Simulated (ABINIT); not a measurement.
# LiF (P6_3mc): G0W0 in ABINIT against the k mesh

Wanted: the cheapest k mesh that holds the gap of LiF (P6_3mc).

Method: LDA and many-body steps on it, plane waves, in ABINIT 10.8.3.

## (1) The structure

It takes space group P6_3mc (No. 186, hexagonal). The conventional cell has a = 3.061 Å, b = 3.061 Å, c = 4.807 Å, α = 90.00°, β = 90.00°, γ = 120.00°. Nearest to Li lie 4 F at 1.85 to 1.86 Å. F has 4 Li at 1.85 to 1.86 Å nearest. Farther neighbours and most contacts between anions are not listed.

The cell and positions are those that the Materials Project relaxed with its own functionals (PBE, PBE+U or r2SCAN), kept fixed. This is not the form that LiF usually takes at ambient conditions.

## (2) Empty states on the mesh, 3×3×2 mesh, 81 bands

This step: ABINIT 10.8.3; DFT, LDA, plane waves, norm-conserving pseudopotentials.

The sums over transitions need many empty states on a uniform mesh; this step solves for them.

The input, run.abi:

```
acell 3*1.0 Angstrom
rprim 
  3.060939817494 -0.000000000024 0.000000000000
  -1.530469908727 2.650851641417 0.000000000000
  0.000000000000 0.000000000000 4.807324570000
ntypat 2
znucl 3 9
natom 4
typat 1 1 2 2
xred 
  0.333333333333 0.666666666667 0.381154260000
  0.666666666667 0.333333333333 0.881154260000
  0.333333333333 0.666666666667 0.993843740000
  0.666666666667 0.333333333333 0.493843740000
pp_dirpath "pseudos"
pseudos "Li.upf, F.upf"
ecut 36
ngkpt 3 3 2
nshiftk 1
shiftk 0 0 0
kptopt 1
chksymbreak 0
irdden 1
istwfk *1
nband 81
prtvol 0
optdriver 6
gwr_task "HDIAGO"
paral_kgb 0
occopt 1
indata_prefix "in"
outdata_prefix "out"
tmpdata_prefix "tmp"
```

On the command line:

```console
$ OMP_NUM_THREADS=1 mpirun -n 4 abinit run.abi > log
```

Numbers of over 12 decimals in the logs are rounded to 6 here.

The program printed:

```text
.Version 10.8.3 of ABINIT. v10.8.2 released Aug 2026.

 Symmetries : space group P6_3 m c (#186); Bravais hP (primitive hexag.)
[... echo of the input left out ...]
== DATASET  1 ==================================================================
-   mpi_nproc: 4, omp_nthreads: 1 (-1 if OMP is not activated)

--- !DatasetInfo
iteration_state: {dtset: 1, }
dimensions: {natom: 4, nkpt: 6, mband: 81, nsppol: 1, nspinor: 1, nspden: 1, mpw: 2730, }
cutoff_energies: {ecut:  36.0, pawecutdg:  -1.0, }
[...]
Direct band gap semiconductor
 Fundamental gap:     7.629 (eV)
   VBM:    -2.751 (eV) at k: [ 0.0000E+00,  0.0000E+00,  0.0000E+00]
   CBM:     4.878 (eV) at k: [ 0.0000E+00,  0.0000E+00,  0.0000E+00]
 Direct gap:         7.629 (eV) at k: [ 0.0000E+00,  0.0000E+00,  0.0000E+00]

== END DATASET(S) ==============================================================
================================================================================

 -outvars: echo values of variables after computation  --------
           etotal      0.0000000000E+00
            nband          81
             nkpt           6
          spgroup         186
 [... the other variables as echoed above ...]

 Calculation completed.
```

Wall time 27 s (4 MPI ranks of Arm Neoverse V2, shared host); peak memory 1.8 GiB.

Numbers from this step:

```
gap                                                           : 7.629 eV
k of the valence top                                          : 0, 0, 0
k of the conduction bottom                                    : 0, 0, 0
least direct gap                                              : 7.629 eV
k points computed                                             : 6
lowest point of the top converged band, above the valence top : 76.2285 eV
```

On this mesh the gap is 7.629 eV.

The density comes from a self-consistent run that is not shown.

## (3) Empty states on the mesh, 3×3×1 mesh, 30 bands

run.abi, as its differences from that of step 2:

```diff
@@ -17,3 +17,3 @@
 ecut 36
-ngkpt 3 3 2
+ngkpt 3 3 1
 nshiftk 1
@@ -22,10 +22,10 @@
 chksymbreak 0
+iscf -2
 irdden 1
 istwfk *1
-nband 81
+nband 30
+nbdbuf 4
+tolwfr 1e-09
+nstep 60
 prtvol 0
-optdriver 6
-gwr_task "HDIAGO"
-paral_kgb 0
-occopt 1
 indata_prefix "in"
```

The program printed:

```text
.Version 10.8.3 of ABINIT. v10.8.2 released Aug 2026.

 Symmetries : space group P6_3 m c (#186); Bravais hP (primitive hexag.)
[... echo of the input left out ...]
== DATASET  1 ==================================================================
-   mpi_nproc: 4, omp_nthreads: 1 (-1 if OMP is not activated)
-    --> not optimal distribution: autoparal keyword recommended in input file <--

--- !DatasetInfo
iteration_state: {dtset: 1, }
dimensions: {natom: 4, nkpt: 3, mband: 30, nsppol: 1, nspinor: 1, nspden: 1, mpw: 2730, }
cutoff_energies: {ecut:  36.0, pawecutdg:  -1.0, }
[...]
-0.10671   -0.10110    0.17925    0.33405    0.45524    0.57215    0.57215    0.61217
   0.61217    0.63686    0.76606    0.79111    0.79111    0.89303    0.89303    0.92429
   1.04621    1.04621    1.05123    1.13156    1.14260    1.14266
 prteigrs : prtvol=0 or 1, do not print more k-points.

== END DATASET(S) ==============================================================
================================================================================

 -outvars: echo values of variables after computation  --------
            nband          30
             nkpt           3
          spgroup         186
 [... the other variables as echoed above ...]

 Calculation completed.
```

The job ended after 2.2 s (4 MPI ranks; peak memory 0.07 GiB).

This step gave:

```
gap                                                           : 7.629 eV
k of the valence top                                          : 0, 0, 0
k of the conduction bottom                                    : 0, 0, 0
least direct gap                                              : 7.629 eV
k points computed                                             : 3
lowest point of the top converged band, above the valence top : 31.22 eV
```

On this mesh the gap is 7.629 eV.

## (4) Empty states on the mesh, 3×3×4 mesh, 30 bands

run.abi, as its differences from that of step 3:

```diff
@@ -17,3 +17,3 @@
 ecut 36
-ngkpt 3 3 1
+ngkpt 3 3 4
 nshiftk 1
```

The program printed:

```text
.Version 10.8.3 of ABINIT. v10.8.2 released Aug 2026.

 Symmetries : space group P6_3 m c (#186); Bravais hP (primitive hexag.)
[... echo of the input left out ...]
== DATASET  1 ==================================================================
-   mpi_nproc: 4, omp_nthreads: 1 (-1 if OMP is not activated)

--- !DatasetInfo
iteration_state: {dtset: 1, }
dimensions: {natom: 4, nkpt: 9, mband: 30, nsppol: 1, nspinor: 1, nspden: 1, mpw: 2730, }
cutoff_energies: {ecut:  36.0, pawecutdg:  -1.0, }
[...]
-0.10671   -0.10110    0.17925    0.33405    0.45524    0.57215    0.57215    0.61217
   0.61217    0.63686    0.76606    0.79111    0.79111    0.89303    0.89303    0.92429
   1.04621    1.04621    1.05123    1.13156    1.14260    1.14266
 prteigrs : prtvol=0 or 1, do not print more k-points.

== END DATASET(S) ==============================================================
================================================================================

 -outvars: echo values of variables after computation  --------
            nband          30
             nkpt           9
          spgroup         186
 [... the other variables as echoed above ...]

 Calculation completed.
```

Run time: 3.5 s. Hardware: 4 MPI ranks; peak memory 0.26 GiB.

This step gave:

```yaml
gap: 7.629 eV
k_of_the_valence_top: 0, 0, 0
k_of_the_conduction_bottom: 0, 0, 0
least_direct_gap: 7.629 eV
k_points_computed: 9
lowest_point_of_the_top_converged_band_above_the_valence_top: 31.22 eV
```

On this mesh the gap is 7.629 eV.

## (5) Empty states on the mesh, 6×6×4 mesh, 30 bands

run.abi, as its differences from that of step 4:

```diff
@@ -17,3 +17,3 @@
 ecut 36
-ngkpt 3 3 4
+ngkpt 6 6 4
 nshiftk 1
```

The program printed:

```text
.Version 10.8.3 of ABINIT. v10.8.2 released Aug 2026.

 Symmetries : space group P6_3 m c (#186); Bravais hP (primitive hexag.)
[... echo of the input left out ...]
== DATASET  1 ==================================================================
-   mpi_nproc: 4, omp_nthreads: 1 (-1 if OMP is not activated)

--- !DatasetInfo
iteration_state: {dtset: 1, }
dimensions: {natom: 4, nkpt: 21, mband: 30, nsppol: 1, nspinor: 1, nspden: 1, mpw: 2730, }
cutoff_energies: {ecut:  36.0, pawecutdg:  -1.0, }
[...]
-0.10671   -0.10110    0.17925    0.33405    0.45524    0.57215    0.57215    0.61217
   0.61217    0.63686    0.76606    0.79111    0.79111    0.89303    0.89303    0.92429
   1.04621    1.04621    1.05123    1.13156    1.14260    1.14266
 prteigrs : prtvol=0 or 1, do not print more k-points.

== END DATASET(S) ==============================================================
================================================================================

 -outvars: echo values of variables after computation  --------
            nband          30
             nkpt          21
          spgroup         186
 [... the other variables as echoed above ...]

 Calculation completed.
```

The job ended after 5.4 s (4 MPI ranks; peak memory 0.28 GiB).

This step gave:

```yaml
gap: 7.629 eV
k_of_the_valence_top: 0, 0, 0
k_of_the_conduction_bottom: 0, 0, 0
least_direct_gap: 7.629 eV
k_points_computed: 21
lowest_point_of_the_top_converged_band_above_the_valence_top: 30.58 eV
```

On this mesh the gap is 7.629 eV.

## (6) Screening, 3×3×1 mesh, 26 bands, screening to 106.1 eV

The RPA dielectric matrix is built and inverted for each q.

This step: RPA screening on LDA, plane waves, norm-conserving pseudopotentials.

run.abi, as its differences from that of step 5:

```diff
@@ -17,3 +17,3 @@
 ecut 36
-ngkpt 6 6 4
+ngkpt 3 3 1
 nshiftk 1
@@ -22,10 +22,11 @@
 chksymbreak 0
-iscf -2
-irdden 1
 istwfk *1
-nband 30
-nbdbuf 4
-tolwfr 1e-09
-nstep 60
-prtvol 0
+occopt 1
+irdwfk 1
+optdriver 3
+nband 26
+ecuteps 3.9
+inclvkb 2
+awtr 1
+symchi 1
 indata_prefix "in"
```

The program printed:

```text
.Version 10.8.3 of ABINIT. v10.8.2 released Aug 2026.

 Symmetries : space group P6_3 m c (#186); Bravais hP (primitive hexag.)
[... echo of the input left out ...]
== DATASET  1 ==================================================================
-   mpi_nproc: 4, omp_nthreads: 1 (-1 if OMP is not activated)

--- !DatasetInfo
iteration_state: {dtset: 1, }
dimensions: {natom: 4, nkpt: 3, mband: 26, nsppol: 1, nspinor: 1, nspden: 1, mpw: 2730, }
cutoff_energies: {ecut:  36.0, pawecutdg:  -1.0, }
electrons: {nelect:   2.00000000E+01, charge:   0.00000000E+00, occopt:   1.00000000E+00, tsmear:   1.00000000E-02, }

 SCREENING: Calculation of the susceptibility and dielectric matrices

 Based on a program developped by R.W. Godby, V. Olevano, G. Onida, and L. Reining.
 Incorporated in ABINIT by V. Olevano, G.-M. Rignanese, and M. Torrent.
.Using double precision arithmetic ; gwpc =  8

[... cell and pseudopotentials left out ...]
--------------------------------------------------------------------------------

 ==== K-mesh for the wavefunctions ====
 Number of points in the irreducible wedge :     3
[... list of points left out ...]
 Together with 12 symmetry operations and time-reversal symmetry
 yields     9 points in the full Brillouin Zone.

 ==== Q-mesh for the screening function ====
 Number of points in the irreducible wedge :     3
[... list of points left out ...]
 Together with 12 symmetry operations and time-reversal symmetry
 yields     9 points in the full Brillouin Zone.

 setmesh: FFT mesh size selected  =    18x   18x   36
          total number of points  =        11664

 vcoul_init : cutoff-mode = AUXILIARY_FUNCTION
 q-points for optical limit:   1
     1)      0.000010    0.000020    0.000030

- screening: taking advantage of time-reversal symmetry
- Maximum band index for partially occupied states nbvw = 10
- Remaining bands to be divided among processors   nbcw = 16
- Number of bands treated by each node ~4

 Number of electrons calculated from density =   20.0000; Expected =   20.0000
 average of density, n =  0.075978
 r_s =    1.4647
 omega_plasma =   26.5889 [eV]

 calculating chi0 at frequencies [eV] :
  1    0.000000E+00    0.000000E+00
  2    0.000000E+00    2.658891E+01

--------------------------------------------------------------------------------
  q-point number  1        q = ( 0.000000, 0.000000, 0.000000) [r.l.u.]
--------------------------------------------------------------------------------
[... chi0 elements left out ...]
 For q-point:  0.000010 0.000020 0.000030
  dielectric constant =   1.8016
  dielectric constant without local fields =   1.8579

  Average fulfillment of the sum rule on Im[epsilon] for q-point    1 :     23.16  [%]
[... wings left out ...]
  q-point number  2        q = ( 0.333333, 0.000000, 0.000000) [r.l.u.]
--------------------------------------------------------------------------------
[... chi0 elements left out ...]
  Average fulfillment of the sum rule on Im[epsilon] for q-point    2 :     30.02  [%]

 [... 1 further q-points ...]
```

Elapsed: 1.8 s, on 4 MPI ranks; peak memory 0.09 GiB.

This step gave:

```yaml
eps_infinity_with_local_fields_on_this_mesh_along_the_program_s_q_direction: 1.802
the_same_without_local_fields: 1.858
plasma_frequency: 26.59 eV
plane_waves_in_the_screening_matrix: 99
```

Local fields lower ε∞ by 3 %. On a Γ-centred mesh this coarse the value itself is usually too large, while a short band sum pulls it down.

## (7) 3×3×1

This step: G0W0 on LDA, plane waves, norm-conserving pseudopotentials.

run.abi, as its differences from that of step 6:

```diff
@@ -25,8 +25,15 @@
 irdwfk 1
-optdriver 3
+optdriver 4
 nband 26
+gwcalctyp 0
+ecutsigx 36
+symsigma 1
+nkptgw 1
+kptgw 
+  0.0000000000 0.0000000000 0.0000000000
+bdgw 
+  8 12
 ecuteps 3.9
-inclvkb 2
-awtr 1
-symchi 1
+irdscr 1
+ppmodel 1
 indata_prefix "in"
```

The program printed:

```text
.Version 10.8.3 of ABINIT. v10.8.2 released Aug 2026.

 Symmetries : space group P6_3 m c (#186); Bravais hP (primitive hexag.)
[... echo of the input left out ...]
== DATASET  1 ==================================================================
-   mpi_nproc: 4, omp_nthreads: 1 (-1 if OMP is not activated)

--- !DatasetInfo
iteration_state: {dtset: 1, }
dimensions: {natom: 4, nkpt: 3, mband: 26, nsppol: 1, nspinor: 1, nspden: 1, mpw: 2730, }
cutoff_energies: {ecut:  36.0, pawecutdg:  -1.0, }
electrons: {nelect:   2.00000000E+01, charge:   0.00000000E+00, occopt:   1.00000000E+00, tsmear:   1.00000000E-02, }

 SIGMA: Calculation of the GW corrections

 Based on a program developped by R.W. Godby, V. Olevano, G. Onida, and L. Reining.
 Incorporated in ABINIT by V. Olevano, G.-M. Rignanese, and M. Torrent.
.Using double precision arithmetic ; gwpc =  8

[... cell and pseudopotentials left out ...]
--------------------------------------------------------------------------------

 ==== K-mesh for the wavefunctions ====
 Number of points in the irreducible wedge :     3
[... list of points left out ...]
 Together with 12 symmetry operations and time-reversal symmetry
 yields     9 points in the full Brillouin Zone.

 ==== Q-mesh for screening function ====
 Number of points in the irreducible wedge :     3
[... list of points left out ...]
 Together with 12 symmetry operations and time-reversal symmetry
 yields     9 points in the full Brillouin Zone.

 vcoul_init : cutoff-mode = AUXILIARY_FUNCTION
 q-points for optical limit:   1
     1)      0.000010    0.000020    0.000030
 setmesh: FFT mesh size selected  =    27x   27x   50
          total number of points  =        36450

 Number of electrons calculated from density =   20.0000; Expected =   20.0000
 average of density, n =  0.075978
 r_s =    1.4647
 omega_plasma =   26.5889 [eV]

 === KS Band Gaps ===
  >>>> For spin  1
   Minimum direct gap =   7.6288 [eV], located at k-point      :   0.0000  0.0000  0.0000
   Fundamental gap    =   7.6288 [eV], Top of valence bands at :   0.0000  0.0000  0.0000
                                       Bottom of conduction at :   0.0000  0.0000  0.0000
 SIGMA fundamental parameters:
 PLASMON POLE MODEL  1
 number of plane-waves for SigmaX                 2719
 number of plane-waves for SigmaC and W             99
 number of plane-waves for wavefunctions          2719
 number of bands                                    26
 number of independent spin polarizations            1
 number of spinorial components                      1
 number of k-points in IBZ                           3
 number of q-points in IBZ                           3
 number of symmetry operations                      12
 number of k-points in BZ                            9
 number of q-points in BZ                            9
 number of frequencies for dSigma/dE                 9
 frequency step for dSigma/dE [eV]                0.25
 number of omega for Sigma on real axis              0
 max omega for Sigma on real axis  [eV]           0.00
 zcut for avoiding poles [eV]                     0.10

 EPSILON^-1 parameters (SCR file):
 dimension of the eps^-1 matrix on file             99
 dimension of the eps^-1 matrix used                99
 number of plane-waves for wavefunctions          2719
 number of bands                                    26
 number of q-points in IBZ                           3
 number of frequencies                               2
 number of real frequencies                          1
 number of imag frequencies                          1

 matrix elements of self-energy operator (all in [eV])

 Perturbative Calculation

--- !SelfEnergy_ee
iteration_state: {dtset: 1, }
kpoint     : [   0.000,    0.000,    0.000, ]
spin       : 1
KS_gap     :    7.629
QP_gap     :   12.531
Delta_QP_KS:    4.902
data: !SigmaeeData |
     Band     E0 <VxcDFT>   SigX SigC(E0)      Z dSigC/dE  Sig(E)    E-E0       E
        8  -2.904 -22.384 -30.112   4.758   0.824  -0.214 -24.831  -2.447  -5.351
        9  -2.904 -22.384 -30.112   4.758   0.824  -0.214 -24.831  -2.447  -5.351
       10  -2.751 -22.525 -30.329   4.845   0.822  -0.216 -24.959  -2.434  -5.186
       11   4.878  -9.851  -4.886  -2.223   0.900  -0.111  -7.383   2.468   7.345
       12   9.090 -12.256  -6.703  -2.020   0.887  -0.128  -9.123   3.132  12.223

== END DATASET(S) ==============================================================
================================================================================

 -outvars: echo values of variables after computation  --------
           etotal      0.0000000000E+00
            nband          26
             nkpt           3
          spgroup         186
 [... the other variables as echoed above ...]

 Calculation completed.
```

Wall time 1.7 s (4 MPI ranks); peak memory 0.09 GiB.

Numbers from this step:

| Item | Value |
| --- | --- |
| G0W0 gap on the points computed | 12.53 eV |
| starting gap on the mesh | 7.629 eV |
| k of the valence top | 0, 0, 0 |
| k of the conduction bottom | 0, 0, 0 |
| Z at the valence top | 0.822 |
| Z at the conduction bottom | 0.9 |
| least direct G0W0 gap on the computed points | 12.53 eV |

[end of part 1 of 2]

[Paths, hosts, dates, memory and timing lines, banners, echoed tables and standing remarks are left out of the program output.]

[Logs are printed without paths, hosts, clocks, repeated set-up lines and the standing remarks that a program may print on its own settings, such as how far it seeks lower states.]

[Runs of the session that timed out or met a known fault of the program may be left out.]

[Hosts, paths, dates, database ids (printed as entryN), source tags and the programs' standing remarks are cut or masked in the printed files.]

[G0W0 gaps are taken among the corrected bands and points alone; a level outside them can change the order at an edge.]

[Where the unnamed code stands beside ABINIT at settings called matched, ABINIT's density can come from a denser mesh and the files from another edition; pairs whose starting gaps differed by over 0.03 eV were left out, so agreement reads better than it is.]
